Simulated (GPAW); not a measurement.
An input for GPAW 26.7.0 (Diamond (I4_1/amd, 2 atoms a cell)):

```python
import json
import numpy as np
from gpaw.mpi import world
from gpaw.response.g0w0 import G0W0

gw = G0W0('full.gpw',
    filename='gw',
    kpts=[0, 13],
    bands=(2, 6),
    ecut=np.float64(161.076),
    integrate_gamma='WS',
    ppa=True,
    ecut_extrapolation=True)
gw.calculate()
res = {mode: {k: v for k, v in r.items() if k != 'sigma_eskwn'}
       for mode, r in gw.all_results.items()}

if world.rank == 0:
    with open('result.json', 'w') as f:
        json.dump(res, f, default=lambda x: x.tolist())
```

```sh
mpirun -n 4 gpaw python run.py
```

The stored states that it reads are on a 6×6×6 mesh. Symmetry: I4_1/amd, No. 141, tetragonal system. Conventional cell: a = 2.522 Å, b = 2.522 Å, c = 3.531 Å, α = 90.00°, β = 90.00°, γ = 90.00°. C has 4 C at 1.54 Å nearest.

Q: Estimate wall time and host memory on 4 MPI ranks of Intel Xeon Platinum 8488C (Sapphire Rapids), shared host.

It took 42 s; on shared hardware allow 21 s to 83 s. Peak host memory was 0.77 GiB.

The screening grows as filled bands × empty bands × pairs of k points, times the square of the screening basis for the matrix.

[Paths, hosts, dates, memory and timing lines, banners, echoed tables and standing remarks are left out of the program output.]

[Logs are printed without paths, hosts, clocks, repeated set-up lines and the standing remarks that a program may print on its own settings, such as how far it seeks lower states.]

[Runs of the session that timed out or met a known fault of the program may be left out.]

[Hosts, paths, dates, database ids (printed as entryN), source tags and the programs' standing remarks are cut or masked in the printed files.]
